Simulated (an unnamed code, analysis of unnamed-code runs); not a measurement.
# Formation energy and levels of the hydrogen interstitial H_i (bond centre, by F) in K2TiF6 (P-3m1)

Aim: at which Fermi levels does H_i (bond centre, by F) in K2TiF6 (P-3m1) change its charge? The model is a cell of 54 host atoms with 1 H put in.

Method: place-levels on r2SCAN runs: charge-transition levels and formation energies with image-charge correction and potential alignment at the atomic sites; PAW set soft_1, in the unnamed code.

## Step 1: The starting structure

The cell holds 55 atoms: 12 K, 6 Ti, 36 F and 1 H. Its edges and angles: a = 9.876 Å, b = 9.876 Å, c = 9.207 Å, α = 90.0°, β = 90.0°, γ = 120.0°. It derives from K2TiF6 (space group P-3m1). Nearest the centre at fractional (0.667, 0.413, 0.443): H55 at 0.00 Å, F15 at 0.93 Å, Ti36 at 0.94 Å, F48 at 2.07 Å, F50 at 2.07 Å, F12 at 2.13 Å, F17 at 2.13 Å, F54 at 2.82 Å.

The host's dielectric constants go in as inputs: (2.35, 2.35, 2.30) for the electrons alone, (9.48, 9.48, 10.72) with the ions, from a response run on this crystal (DFPT, PBEsol) at that run's own cell.

The cell's shortest repeat is 9.2 Å.

## Step 2: Charge states

A transition level is the Fermi level at which two charge states cost the same, so each charge needs its own total energy, at its own relaxed structure.

Random displacements of about 0.05 Å break the site symmetry at the start, so that the relaxation can reach a distorted minimum if there is one. Forces are taken at the zone centre alone. The cell holds 1 electron fewer than the neutral one, with a uniform background that keeps it neutral on the whole.

The sampling was tested on the host first: at the k-points planned (1x1x1 Gamma-centred) its energy lies 0.001 eV an atom from the dense-mesh value, under the bound of 0.02 eV set for this test; that bounds the host's error, not the defect's.

One of the inputs; charge, spin and start change from state to state.

qp1.relax_smeared/input.yaml reads:

```yaml
crystal:
  lattice:
    - [8.55307385, 4.93811949, 0.0]
    - [-8.55307385, 4.93811949, 0.0]
    - [0.0, 0.0, 9.20712616]
  atoms:
    - { symbol: K, position: [0.0, 0.66666667, 0.35015226] }
    - { symbol: K, position: [0.33333333, 0.33333333, 0.35015226] }
    - { symbol: K, position: [0.66666667, 0.0, 0.35015226] }
[... 2 atom lines left out ...]
    - { symbol: K, position: [0.66666667, 0.66666667, 0.14984774] }
[... 2 atom lines left out ...]
    - { symbol: Ti, position: [0.66666667, 0.33333333, 0.0] }
[... 1 atom line left out ...]
    - { symbol: F, position: [0.49097353, 0.66666667, 0.38670694] }
    - { symbol: F, position: [0.82430686, 0.33333333, 0.38670694] }
[... 2 atom lines left out ...]
    - { symbol: F, position: [0.66666667, 0.49097353, 0.38670694] }
[... 1 atom line left out ...]
    - { symbol: F, position: [0.50902647, 0.17569314, 0.38670694] }
    - { symbol: F, position: [0.84235981, 0.84235981, 0.38670694] }
[... 2 atom lines left out ...]
    - { symbol: F, position: [0.82430686, 0.49097353, 0.11329306] }
[... 1 atom line left out ...]
    - { symbol: F, position: [0.50902647, 0.33333333, 0.11329306] }
[... 3 atom lines left out ...]
    - { symbol: F, position: [0.66666667, 0.17569314, 0.11329306] }
[... 5 atom lines left out ...]
    - { symbol: K, position: [0.66666667, 0.66666667, 0.64984774] }
[... 2 atom lines left out ...]
    - { symbol: Ti, position: [0.66666667, 0.33333333, 0.5] }
[... 5 atom lines left out ...]
    - { symbol: F, position: [0.66666667, 0.49097353, 0.88670694] }
[... 5 atom lines left out ...]
    - { symbol: F, position: [0.82430686, 0.49097353, 0.61329306] }
[... 1 atom line left out ...]
    - { symbol: F, position: [0.50902647, 0.33333333, 0.61329306] }
[... 3 atom lines left out ...]
    - { symbol: F, position: [0.66666667, 0.17569314, 0.61329306] }
    - { symbol: H, position: [0.666667, 0.412543, 0.443075] }
  host:
    repeats: [1, 1, 2]
    atoms:
      - { symbol: K, position: [0.0, 0.66666667, 0.70030452] }
      - { symbol: K, position: [0.33333333, 0.33333333, 0.70030452] }
      # ... 25 more atoms of the perfect host
total_charge: 1
basis:
  ecutwfc: 500
  xc_grid: 2
hamiltonian:
  xc: r2scan
  pseudopotentials: { kind: paw, paw: { folder: soft_1 } }
kpoints:
  mp_grid: { grid: [1, 1, 1] }
scf:
  occupations: { method: fermi_dirac, width: 0.01 }
  max_iter: 60
output:
  forces: true
  charged_corrections:
    epsilon: [2.35, 2.35, 2.3]
    static_epsilon: [9.48, 9.48, 10.72]
    defect_position: [0.666667, 0.412543, 0.443075]
relax:
  f_tol: 0.01
  max_steps: 80
  random_displacement: { amplitude: 0.05, seed: 5802 }
checkpoint:
  write: "../qp1.relax_smeared.run"
  compress: false
  write_wavefunctions: true
  write_every: 100000
```

Launch:

```console
dft run input.yaml --threads 4 --pin off --max-ram 11304MiB --backend cpu --events-out ev --progress --plain --runs-dir out
```

The run of this state that the levels use, under r2SCAN:

qp1.point/input.yaml reads:

```yaml
crystal:
  checkpoint: "../qp1.relax_smeared.run"
  host: checkpoint
total_charge: 1
basis:
  ecutwfc: 500
  xc_grid: 2
hamiltonian:
  xc: r2scan
  pseudopotentials: { kind: paw, paw: { folder: soft_1 } }
kpoints:
  mp_grid: { grid: [1, 1, 1] }
scf:
  occupations: { method: fermi_dirac, width: 0.01 }
  max_iter: 60
output:
  forces: true
  eigenvalues: true
  charged_corrections:
    epsilon: [2.35, 2.35, 2.3]
    static_epsilon: [9.48, 9.48, 10.72]
    defect_position: [0.666667, 0.412543, 0.443075]
  eigenstates: { localisation: true }
  populations: true
  band_densities: [{ bands: [v1, v1] }, { bands: [c1, c1] }]
  write_density: true
  write_potential: true
  volumetric_format: npy
  elf: true
checkpoint:
  read: "../qp1.relax_smeared.run"
  write: "../qp1.point.run"
  compress: false
  write_wavefunctions: false
  write_every: 100000
```

Relaxations under r2SCAN at the zone centre alone; times on 4 threads of Arm Neoverse V1, shared host:

```
charge  moment (μB)  occupations    outcome  steps  largest displacement against the far atoms (Å)     time
     0            1  fermi-dirac  converged     18                                            1.90   13 min
    +1            0  fermi-dirac  converged     17                                            1.88  3.1 min
```

Single points under r2SCAN at the zone centre alone; times on 4 threads of Arm Neoverse V1, shared host:

```
charge  moment (μB)  occupations    outcome  time
     0            1  fermi-dirac  converged  25 s
    +1            0  fermi-dirac  converged   8 s
```

Distances (Å) from H55 to the nearest atoms after relaxation with r2SCAN:

```
charge  moment (μB)      1.      2.      3.      4.       5.       6.
     0            1  F 1.14  F 1.14  F 2.45  F 2.47  Ti 2.69  Ti 2.70
    +1            0  F 1.14  F 1.14  F 2.42  F 2.42  Ti 2.70  Ti 2.70
```

## Step 3: Levels against the band edges, r2SCAN

A charged cell interacts with its images and the background, and its potential has another zero than the host's. place-levels removes the first by a point-charge model, screened by the static dielectric constant since the ions have relaxed around the charge, and the second by comparing potentials at atoms far from the defect.

The host is a run of the defect-free crystal in the same cutoffs, grids and k-points, so that basis and sampling errors cancel in part in the differences. Its band edges come from a run of the primitive cell that searches the zone for them. The host is run in a cell of 27 atoms on a matching mesh. Chemical potentials are energies per atom of H (H2 molecule), run with the same functional and cutoff.

levels.point.yaml reads:

```yaml
host:
  run: host.point.run
  levels_from: { run: edges.point.run }
states: [q0_M1.point.run, qp1.point.run]
geometry_from:
  q0_M1.point.run: q0_M1.relax_smeared.run
  qp1.point.run: qp1.relax_smeared.run
  host.point.run: host.relax.run
chemical_potentials:
  H:
    energy: -15.945394
    dataset: "<sha256 of the dataset>"
epsilon: [2.35, 2.35, 2.3]
static_epsilon: [9.48, 9.48, 10.72]
vertical:
  - { from: qp1.point.run, to: qp1.point_neutral.run }
```

Launch:

```console
dft place-levels levels.point.yaml -- --threads 4 --pin off --max-ram 11304MiB
```

Numbers of over 12 decimals in the logs are rounded to 6 here.

Log:

```text
[... repeated set-up lines and file paths are left out, and long positions are rounded to six places ...]
(+1/0) 4.980 eV above the valence edge, 0.490 eV under the conduction edge
formation energy of charge +1: -3.502 eV with the Fermi level at the valence edge
formation energy of charge 0: +1.478 eV with the Fermi level at the valence edge
vertical +1 to 0: no energy, since no alignment is typed
  the change from vertical[0].from (qp1.point.run) to vertical[0].to (qp1.point_neutral.run): by its potential at epsilon [2.35, 2.35, 2.3] it stands at 0.648 0.306 0.751, with an rms radius of about 4.7 Å (2.1 2.1 3.6 Å across the planes of the cell's [...]
  edges by r2scan of host.levels_from (edges.point.run), its mesh sampled to repeats of 27.62 Å (the valence edge +0.009 eV and the conduction edge -0.001 eV from those of the host's own run), gap 5.471 eV; the host is sampled to repeats of 9.21 Å
  the defect's cells are sampled to repeats of 9.21 Å, like sampling
  charge +1: -62794.2316 eV with its correction of +0.313 eV, at epsilon [9.48, 9.48, 10.72], aligned at sites: +0.0864 eV, mean over 29 atomic sites at or beyond 4.60 Å from the defect at [0.6667, 0.4125, 0.4431], with +0.000000 for the charge's moments and [...]
  charge 0: +0.000 eV for its dipole among its images, +0.000 omitted
  states[0] (q0_M1.point.run): levels filled in part (TS 0.003 eV): its energy is of no whole electron's
  of states[1] (qp1.point.run): it parts from the run at its places by a charge that spreads by about 3.6 Å along one vector (1.6 Å or more is wide), by its potential at epsilon [2.35, 2.35, 2.3], taken for that of held ions (one typed too small widens it), [...]
  of states[0] (q0_M1.point.run): its only k-point is the zone centre, where a defect's energies can be off by tenths of an eV or more: see "From the zone centre to a mesh" in the quickstart; [...]
  of vertical[0].from (qp1.point.run): its only k-point is the zone centre, where a defect's energies can be off by tenths of an eV or more: see "From the zone centre to a mesh" in the quickstart; [...]
  vertical[0].to (qp1.point_neutral.run): levels filled in part (TS 0.006 eV): its energy is of no whole electron's
  of vertical[0].to (qp1.point_neutral.run): its only k-point is the zone centre, where a defect's energies can be off by tenths of an eV or more: see "From the zone centre to a mesh" in the quickstart; [...]
```

Wall time 0.21 s (4 threads of Arm Neoverse V1, shared host).

Levels between the charges placed, in eV above the valence top:

```
        gap (eV)  (+1/0)
r2SCAN      5.47    4.98
```

Corrections by state:

```
charge  moment (μB)  image terms and alignment (eV)  band filling (eV)                                ε used  over the lowest of its charge, as the program ranks them, band filling apart (eV)
    +1          0.0                           0.313                  -  principal values (9.48, 9.48, 10.72)                                                                              0.000
     0          1.0                           0.000                  -                                     -                                                                              0.000
```

The charged structures listed were also run neutral, and place-levels reads from each pair, by the potential or the spins, how wide the charge is by which they differ; that can be the carrier of either run.

```
charge  rms radius (Å)  spread where it is widest against the cell (Å)  wide from (Å)  reading
    +1             4.7                                            3.59           1.59     wide
```

The neutral runs of these pairs need not share the spin of the lowest neutral state, and very wide values only mean spread over the cell.

From the program's caveats on the states, each cut to its opening words:

- charge +1: it parts from the run at its places by a charge that spreads by about 3.6 Å along one vector (1.6 Å or more is wide), by its potential at epsilon [2.35, 2.35, [...]
- charge +1, 0 (1 μB): its only k-point is the zone centre, where a defect's energies can be off by tenths of an eV or more
- charge +1: its displacements don't fall off away from the defect: farther atoms stand 0.086 Å off the host's places
- charge 0 (1 μB): 2 of its atoms bear a moment where their sites in the host bear none, a quarter or more of an element's: the host was run without spin, so run it with spin
- charge 0 (1 μB): its displacements don't fall off away from the defect: farther atoms stand 0.034 Å off the host's places
- charge 0 (1 μB): flagged: stability check not made

Chemical potentials of the elements' reference phases, run alike. Formation energy by charge state (elemental references; gap 5.47 eV):

```
charge  at valence top (eV)  at conduction bottom (eV)  correction included (eV)
    +1                -3.50                       1.97                      0.31
     0                 1.48                       1.48                      0.00
```

```
Fermi level (eV)  lowest formation energy (eV)
            0.00                         -3.50
            0.50                         -3.00
            0.99                         -2.51
            1.49                         -2.01
            1.99                         -1.51
            2.48                         -1.02
            2.99                         -0.52
            3.48                         -0.02
            3.98                          0.48
            4.48                          0.97
            4.97                          1.47
            5.47                          1.48
```

## Step 4: Results

| Property | Result |
| --- | --- |
| gap of the host | 5.47 eV (r2SCAN) |
| level (plus 1/0) | 4.98 eV above the valence top |
| lowest of the charges placed, just above the valence top (0.02 eV) | +1 |
| lowest of the charges placed, just below the conduction bottom (0.02 eV) | 0 |
| lowest formation energy at mid-gap of the charges run, elemental references | -0.77 eV |

Of the charges placed (0 and +1), the lowest changes at 4.98 eV (+1/0) above the valence top, in a gap of 5.47 eV. Charges above +1 and below 0 were not placed, so these runs say nothing of levels that involve them. States placed: +1 at 0 μB; 0 at 1 μB. Other spin states or structures, where not listed, weren't placed. At charge 0 and +1 the atom put in ends up to 1.9 Å from its starting place, so the name tells the start alone and the levels can join different sites. H is taken at its element; compounds, which aren't counted here, bound the chemical potentials and would shift these formation energies. Limits: sampling at the zone centre alone can move energies of charged and open-shell states by tenths of an eV or more in cells of this size; r2SCAN makes the gap too small and tends to spread out bound carriers; where a gas molecule sets a chemical potential or the host's formation energy, its binding is uncorrected.

[Logs are printed without paths, hosts, clocks, repeated set-up lines and the standing remarks that a program may print on its own settings, such as how far it seeks lower states.]

[Hosts, paths, dates, database ids (printed as entryN), source tags and the programs' standing remarks are cut or masked in the printed files.]

[Where a table of states has a column of steps, it counts the stored structures, which are thinned; the runs took as many ionic steps or more.]

[A defect's name tells the site on which it was built; relaxed atoms can leave that site.]

[For some hosts the program warned that the k-mesh of the response run may be too coarse for force constants and the static dielectric constant; such warnings are not shown here.]
